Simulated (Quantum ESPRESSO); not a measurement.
# GaAs (F-43m): phonons against volume, part 2 of 7

Which modes of GaAs drive its thermal expansion?

Experimental results on record:
- volume expansion coefficient 16.2 1e-6/K, heat capacity C_P per formula unit 46.8 J/mol/K and bulk modulus 74.8 GPa near room temperature (given in “High-Throughput Prediction of Finite-Temperature Properties using the Quasi-Harmonic Approximation”, 2016, arXiv:1603.06924)

Quantum ESPRESSO 7.5; DFT LDA, scalar-relativistic, plane waves, GBRV ultrasoft pseudopotentials.

So far. Step 2 (A first coarse run): The start is under -2.5 GPa at this level and looks like an insulator or semiconductor on this mesh.

## 3. Finding the static equilibrium

The vibrations must be taken about the equilibrium of this functional, not about the starting cell, so the structure is relaxed.

File relax.in:

```
&CONTROL
  calculation   = 'vc-relax'
  prefix        = 'x'
  outdir        = './tmp'
  pseudo_dir    = './pseudo'
  tprnfor       = .true.
  tstress       = .true.
  forc_conv_thr = 2.0d-05
  etot_conv_thr = 1.0d-07
  nstep         = 40
/
&SYSTEM
  ibrav       = 0
  nat         = 2
  ntyp        = 2
  ecutwfc     = 45.0
  ecutrho     = 270.0
  occupations = 'smearing'
  smearing    = 'gaussian'
  degauss     = 0.002
/
&ELECTRONS
  conv_thr         = 1.0d-11
  mixing_beta      = 0.7
  electron_maxstep = 100
/
&IONS
/
&CELL
  press_conv_thr = 0.1
/
ATOMIC_SPECIES
 Ga     69.7230  Ga.upf
 As     74.9216  As.upf
CELL_PARAMETERS angstrom
     0.000000000    2.826850000    2.826850000
     2.826850000    0.000000000    2.826850000
     2.826850000    2.826850000    0.000000000
ATOMIC_POSITIONS crystal
 Ga     0.000000000   0.000000000   0.000000000
 As     0.250000000   0.250000000   0.250000000
K_POINTS automatic
 12 12 12 0 0 0
```

On the command line:

```
$ OMP_NUM_THREADS=1 mpirun -n 4 pw.x -nk 4 -in relax.in > relax.out
```

Log:

```text
[banner, memory and clock lines left out]
Program PWSCF v.7.5

     Message from routine setup:
     using ibrav=0 with symmetry is DISCOURAGED, use correct ibrav instead

     G-vector sticks info

     bravais-lattice index     =            0
     lattice parameter (alat)  =       7.5547  a.u.
     unit-cell volume          =     304.8842 (a.u.)^3
     number of atoms/cell      =            2
     number of atomic types    =            2
     number of electrons       =        24.00
     number of Kohn-Sham states=           16
     kinetic-energy cutoff     =      45.0000  Ry
     charge density cutoff     =     270.0000  Ry
     scf convergence threshold =      1.0E-11
     mixing beta               =       0.7000
     number of iterations used =            8  plain     mixing
     energy convergence thresh.=      1.0E-07
     force convergence thresh. =      2.0E-05
     press convergence thresh. =      1.0E-01
     Exchange-correlation= SLA  PZ   NOGX NOGC
                           (   1   1   0   0   0   0   0)
     nstep                     =           40

     celldm(1)=   7.554690  celldm(2)=   0.000000  celldm(3)=   0.000000
     celldm(4)=   0.000000  celldm(5)=   0.000000  celldm(6)=   0.000000

     crystal axes: (cart. coord. in units of alat)
               a(1) = (   0.000000   0.707107   0.707107 )
               a(2) = (   0.707107   0.000000   0.707107 )
               a(3) = (   0.707107   0.707107   0.000000 )

     reciprocal axes: (cart. coord. in units 2 pi/alat)
               b(1) = ( -0.707107  0.707107  0.707107 )
               b(2) = (  0.707107 -0.707107  0.707107 )
               b(3) = (  0.707107  0.707107 -0.707107 )

     PseudoPot. # 1 for Ga read from file:
     ./pseudo/Ga.upf
     Pseudo is Ultrasoft + core correction, Zval = 19.0
     Using radial grid of  871 points,  6 beta functions with:
                l(1) =   0
                l(2) =   0
                l(3) =   1
                l(4) =   1
                l(5) =   2
                l(6) =   2
     Q(r) pseudized with  8 coefficients,  rinner =    1.250   1.250   1.250
                                                       1.250   1.250

     PseudoPot. # 2 for As read from file:
     ./pseudo/As.upf
     Pseudo is Ultrasoft + core correction, Zval =  5.0
     Using radial grid of  875 points,  6 beta functions with:
                l(1) =   0
                l(2) =   0
                l(3) =   1
                l(4) =   1
                l(5) =   2
                l(6) =   2
     Q(r) pseudized with  8 coefficients,  rinner =    1.300   1.300   1.300
                                                       1.300   1.300

     atomic species   valence    mass     pseudopotential
     Ga               19.00    69.72300     Ga( 1.00)
     As                5.00    74.92160     As( 1.00)

     24 Sym. Ops. (no inversion) found

   Cartesian axes

     site n.     atom                  positions (alat units)
         1        Ga     tau(   1) = (   0.0000000   0.0000000   0.0000000  )
         2        As     tau(   2) = (   0.3535534   0.3535534   0.3535534  )

     number of k points=    72  Gaussian smearing, width (Ry)=  0.0020
                       cart. coord. in units 2pi/alat
        k(    1) = (   0.0000000   0.0000000   0.0000000), wk =   0.0011574
        k(    2) = (   0.0589256   0.0589256  -0.0589256), wk =   0.0092593
        k(    3) = (   0.1178511   0.1178511  -0.1178511), wk =   0.0092593
        k(    4) = (   0.1767767   0.1767767  -0.1767767), wk =   0.0092593
        k(    5) = (   0.2357023   0.2357023  -0.2357023), wk =   0.0092593
        k(    6) = (   0.2946278   0.2946278  -0.2946278), wk =   0.0092593
        k(    7) = (  -0.3535534  -0.3535534   0.3535534), wk =   0.0046296
        k(    8) = (   0.1178511   0.0000000  -0.0000000), wk =   0.0069444
        k(    9) = (   0.1767767   0.0589256  -0.0589256), wk =   0.0277778
        k(   10) = (   0.2357023   0.1178511  -0.1178511), wk =   0.0277778
        k(   11) = (   0.2946278   0.1767767  -0.1767767), wk =   0.0277778
        k(   12) = (   0.3535534   0.2357023  -0.2357023), wk =   0.0277778
        k(   13) = (  -0.2946278  -0.4124790   0.4124790), wk =   0.0277778
        k(   14) = (  -0.2357023  -0.3535534   0.3535534), wk =   0.0277778
        k(   15) = (  -0.1767767  -0.2946278   0.2946278), wk =   0.0277778
        k(   16) = (  -0.1178511  -0.2357023   0.2357023), wk =   0.0277778
[...]
Dense  grid:    22995 G-vectors     FFT dimensions: (  40,  40,  40)

     Smooth grid:    12387 G-vectors     FFT dimensions: (  36,  36,  36)

     Initial potential from superposition of free atoms

     starting charge      22.9998, renormalised to      24.0000
     Starting wfcs are   16 randomized atomic wfcs

     per-process dynamical memory:    39.1 Mb

     Self-consistent Calculation

     iteration #  1     ecut=    45.00 Ry     beta= 0.70
     Davidson diagonalization with overlap
     ethr =  1.00E-02,  avg # of iterations =  4.1

     total energy              =    -450.34558937 Ry
     estimated scf accuracy    <       6.79379970 Ry

     iteration #  2     ecut=    45.00 Ry     beta= 0.70
     Davidson diagonalization with overlap
     ethr =  1.00E-02,  avg # of iterations =  3.0

     total energy              =    -454.04454930 Ry
     estimated scf accuracy    <       6.89376250 Ry

     iteration #  3     ecut=    45.00 Ry     beta= 0.70
     Davidson diagonalization with overlap
     ethr =  1.00E-02,  avg # of iterations =  2.0

     total energy              =    -454.85728184 Ry
     estimated scf accuracy    <       0.42798967 Ry

     iteration #  4     ecut=    45.00 Ry     beta= 0.70
     Davidson diagonalization with overlap
     ethr =  1.78E-03,  avg # of iterations =  1.0

     total energy              =    -454.80216392 Ry
     estimated scf accuracy    <       0.13910391 Ry

     iteration #  5     ecut=    45.00 Ry     beta= 0.70
     Davidson diagonalization with overlap
     ethr =  5.80E-04,  avg # of iterations =  2.0

     total energy              =    -454.82482173 Ry
     estimated scf accuracy    <       0.00293484 Ry

     iteration #  6     ecut=    45.00 Ry     beta= 0.70
     Davidson diagonalization with overlap
     ethr =  1.22E-05,  avg # of iterations =  4.9

     total energy              =    -454.82597853 Ry
     estimated scf accuracy    <       0.00005140 Ry

     iteration #  7     ecut=    45.00 Ry     beta= 0.70
     Davidson diagonalization with overlap
     ethr =  2.14E-07,  avg # of iterations =  5.2

[...]
./pseudo/As.upf
     Pseudo is Ultrasoft + core correction, Zval =  5.0
     Using radial grid of  875 points,  6 beta functions with:
                l(1) =   0
                l(2) =   0
                l(3) =   1
                l(4) =   1
                l(5) =   2
                l(6) =   2
     Q(r) pseudized with  8 coefficients,  rinner =    1.300   1.300   1.300
                                                       1.300   1.300

     atomic species   valence    mass     pseudopotential
     Ga               19.00    69.72300     Ga( 1.00)
     As                5.00    74.92160     As( 1.00)

     24 Sym. Ops. (no inversion) found

   Cartesian axes

     site n.     atom                  positions (alat units)
         1        Ga     tau(   1) = (  -0.0000000   0.0000000  -0.0000000  )
         2        As     tau(   2) = (   0.3504241   0.3504241   0.3504241  )

     number of k points=    72  Gaussian smearing, width (Ry)=  0.0020
                       cart. coord. in units 2pi/alat
[...]
k(   65) = (  -0.2378071  -0.4756142   0.7134212), wk =   0.0277778
        k(   66) = (  -0.1783553  -0.4161624   0.6539695), wk =   0.0555556
        k(   67) = (  -0.1189035  -0.3567106   0.5945177), wk =   0.0277778
        k(   68) = (  -0.1189035  -0.4756142   0.7134212), wk =   0.0277778
        k(   69) = (  -0.0594518  -0.4161624   0.6539695), wk =   0.0555556
        k(   70) = (   0.0000000  -0.3567106   0.5945177), wk =   0.0277778
        k(   71) = (  -0.7134212   0.2378071  -0.0000000), wk =   0.0138889
        k(   72) = (  -0.7134212   0.3567106   0.0000000), wk =   0.0069444

     Dense  grid:    22219 G-vectors     FFT dimensions: (  40,  40,  40)

     Smooth grid:    12039 G-vectors     FFT dimensions: (  32,  32,  32)

     Initial potential from superposition of free atoms

     starting charge      22.9998, renormalised to      24.0000
     Starting wfcs are   16 randomized atomic wfcs

     per-process dynamical memory:    49.8 Mb

     Self-consistent Calculation

[...]
total energy              =    -454.82633492 Ry
[...]
iteration #  9     ecut=    45.00 Ry     beta= 0.70
     Davidson diagonalization with overlap
     ethr =  6.46E-09,  avg # of iterations =  3.2

     total energy              =    -454.82633571 Ry
     estimated scf accuracy    <       0.00000059 Ry

     iteration # 10     ecut=    45.00 Ry     beta= 0.70
     Davidson diagonalization with overlap
     ethr =  2.45E-09,  avg # of iterations =  2.0

     total energy              =    -454.82633576 Ry
     estimated scf accuracy    <       0.00000004 Ry

     iteration # 11     ecut=    45.00 Ry     beta= 0.70
     Davidson diagonalization with overlap
     ethr =  1.85E-10,  avg # of iterations =  3.6

     total energy              =    -454.82633578 Ry
     estimated scf accuracy    <          3.9E-10 Ry

     iteration # 12     ecut=    45.00 Ry     beta= 0.70
     Davidson diagonalization with overlap
     ethr =  1.64E-12,  avg # of iterations =  6.1

     total energy              =    -454.82633579 Ry
     estimated scf accuracy    <          2.1E-10 Ry

     iteration # 13     ecut=    45.00 Ry     beta= 0.70
     Davidson diagonalization with overlap
     ethr =  8.94E-13,  avg # of iterations =  2.0

     total energy              =    -454.82633579 Ry
     estimated scf accuracy    <          2.4E-11 Ry

     iteration # 14     ecut=    45.00 Ry     beta= 0.70
     Davidson diagonalization with overlap
     ethr =  1.00E-13,  avg # of iterations =  2.6

     total energy              =    -454.82633579 Ry
     estimated scf accuracy    <          2.9E-12 Ry

     iteration # 15     ecut=    45.00 Ry     beta= 0.70
     Davidson diagonalization with overlap
     ethr =  1.00E-13,  avg # of iterations =  2.0

     total energy              =    -454.82633579 Ry
     estimated scf accuracy    <          1.5E-12 Ry

     iteration # 16     ecut=    45.00 Ry     beta= 0.70
     Davidson diagonalization with overlap
     ethr =  1.00E-13,  avg # of iterations =  1.0

     End of self-consistent calculation

          k = 0.0000 0.0000 0.0000 (  1459 PWs)   bands (ev):

[...]
k = 0.5351 0.0595-0.0595 (  1520 PWs)   bands (ev):

[...]
k = 0.5945 0.0000-0.0000 (  1524 PWs)   bands (ev):

[...]
k = 0.2378 0.1189-0.0000 (  1502 PWs)   bands (ev):

[...]
k = 0.2973 0.1784-0.0595 (  1510 PWs)   bands (ev):

[...]
k = 0.3567 0.2378-0.1189 (  1517 PWs)   bands (ev):

[...]
k = 0.3567 0.1189-0.0000 (  1507 PWs)   bands (ev):

[...]
k = 0.4162 0.1784-0.0595 (  1516 PWs)   bands (ev):

[...]
k = 0.0000-0.2378 0.3567 (  1522 PWs)   bands (ev):

[...]
k = 0.4756 0.1189-0.0000 (  1522 PWs)   bands (ev):

[...]
k = 0.0000-0.3567 0.4756 (  1511 PWs)   bands (ev):

[...]
k =-0.1189-0.5945 0.7134 (  1523 PWs)   bands (ev):

[...]
k =-0.0595-0.5351 0.6540 (  1520 PWs)   bands (ev):

[...]
k =-0.0000-0.4756 0.5945 (  1520 PWs)   bands (ev):

[...]
k =-0.7134 0.1189 0.0000 (  1532 PWs)   bands (ev):

[...]
k =-0.2378-0.4756 0.7134 (  1508 PWs)   bands (ev):

[...]
k =-0.1784-0.4162 0.6540 (  1519 PWs)   bands (ev):

[...]
k =-0.1189-0.3567 0.5945 (  1518 PWs)   bands (ev):

[...]
k =-0.1189-0.4756 0.7134 (  1523 PWs)   bands (ev):

[...]
k =-0.0595-0.4162 0.6540 (  1516 PWs)   bands (ev):

   -86.6745 -86.6744 -86.6743  -7.6794  -7.5360  -7.5227  -7.4965  -7.4781
    -3.0607   0.5438   3.4789   4.2405  10.8345  12.0236  13.0044  14.4109

          k = 0.0000-0.3567 0.5945 (  1519 PWs)   bands (ev):

   -86.6745 -86.6745 -86.6743  -7.6768  -7.5383  -7.5243  -7.4944  -7.4795
    -3.1320   0.6232   3.3634   4.4510  11.0655  12.3791  12.6445  14.2987

          k =-0.7134 0.2378-0.0000 (  1522 PWs)   bands (ev):

   -86.6747 -86.6745 -86.6742  -7.6838  -7.5310  -7.5208  -7.5004  -7.4755
    -2.9959   0.4424   3.8279   3.9672  10.4915  10.7224  14.4521  14.7413

          k =-0.7134 0.3567 0.0000 (  1540 PWs)   bands (ev):

   -86.6747 -86.6747 -86.6746  -7.6800  -7.5364  -7.5215  -7.4959  -7.4790
    -2.9794   0.4960   3.6279   3.8159  11.9651  11.9772  12.7153  13.2814

     the Fermi energy is     7.6412 ev

!    total energy              =    -454.82633579 Ry
     estimated scf accuracy    <          5.4E-14 Ry
     smearing contrib. (-TS)   =      -0.00000000 Ry
     internal energy E=F+TS    =    -454.82633579 Ry

     The total energy is F=E-TS. E is the sum of the following terms:
     one-electron contribution =    -404.51991209 Ry
     hartree contribution      =     210.11792053 Ry
     xc contribution           =     -78.91000302 Ry
     ewald contribution        =    -181.51434120 Ry

     convergence has been achieved in  16 iterations

     Forces acting on atoms (cartesian axes, Ry/au):

     atom    1 type  1   force =    -0.00000000    0.00000000   -0.00000000
     atom    2 type  2   force =     0.00000000   -0.00000000    0.00000000

     Total force =     0.000000     Total SCF correction =     0.000000

     Computing stress (Cartesian axis) and pressure

          total   stress  (Ry/bohr**3)                   (kbar)     P=       -0.37
  -0.00000253  -0.00000000  -0.00000000           -0.37       -0.00       -0.00
  -0.00000000  -0.00000253   0.00000000           -0.00       -0.37        0.00
  -0.00000000   0.00000000  -0.00000253           -0.00        0.00       -0.37

     XML data file, charge density, pseudopotentials, collected wavefunctions
```

Wall time 46 s (4 MPI ranks of Intel Xeon Platinum 8488C (Sapphire Rapids), shared host).

The steps of the relaxation:

```
step  energy less that of the first step (eV)  largest force (eV/Å)  volume (Å³)
   1                                   0.0000                0.0000        45.18
   2                                  -0.0044                0.0000        44.73
   3                                  -0.0071                0.0000        44.07
   4                                  -0.0072                0.0000        43.99
   5                                  -0.0072                0.0000        43.99
   6                                  -0.0042                0.0000        43.99
```

| conventional cell, symmetrised | before | after | change |
| --- | --- | --- | --- |
| a (Å) | 5.654 | 5.604 | -0.9 % |
| b (Å) | 5.654 | 5.604 | -0.9 % |
| c (Å) | 5.654 | 5.604 | -0.9 % |
| volume (Å³/atom) | 22.59 | 22.00 | -2.6 % |

The relaxed structure:

```
CELL_PARAMETERS angstrom
0.00000 2.80183 2.80183
2.80183 0.00000 2.80183
2.80183 2.80183 0.00000
ATOMIC_POSITIONS crystal
Ga 0.00000 0.00000 0.00000
As 0.25000 0.25000 0.25000
```

This step gave:

- volume per atom: 22.00 Å³
- pressure: -0.037 GPa
- gap on the k-mesh: 0.4904 eV

After the last step pw.x solved the final cell once more on a basis chosen for it, which moves the energy without moving the atoms.

(Continued in part 3 of 7.)

[Logs are printed without paths, hosts, clocks, repeated set-up lines and the standing remarks that a program may print on its own settings, such as how far it seeks lower states.]

[Hosts, paths, dates, database ids (printed as entryN), source tags and the programs' standing remarks are cut or masked in the printed files.]

[A step with changed settings may run another functional than the one named; its input shows which.]

[Of the runs on displaced cells, only some may be shown.]
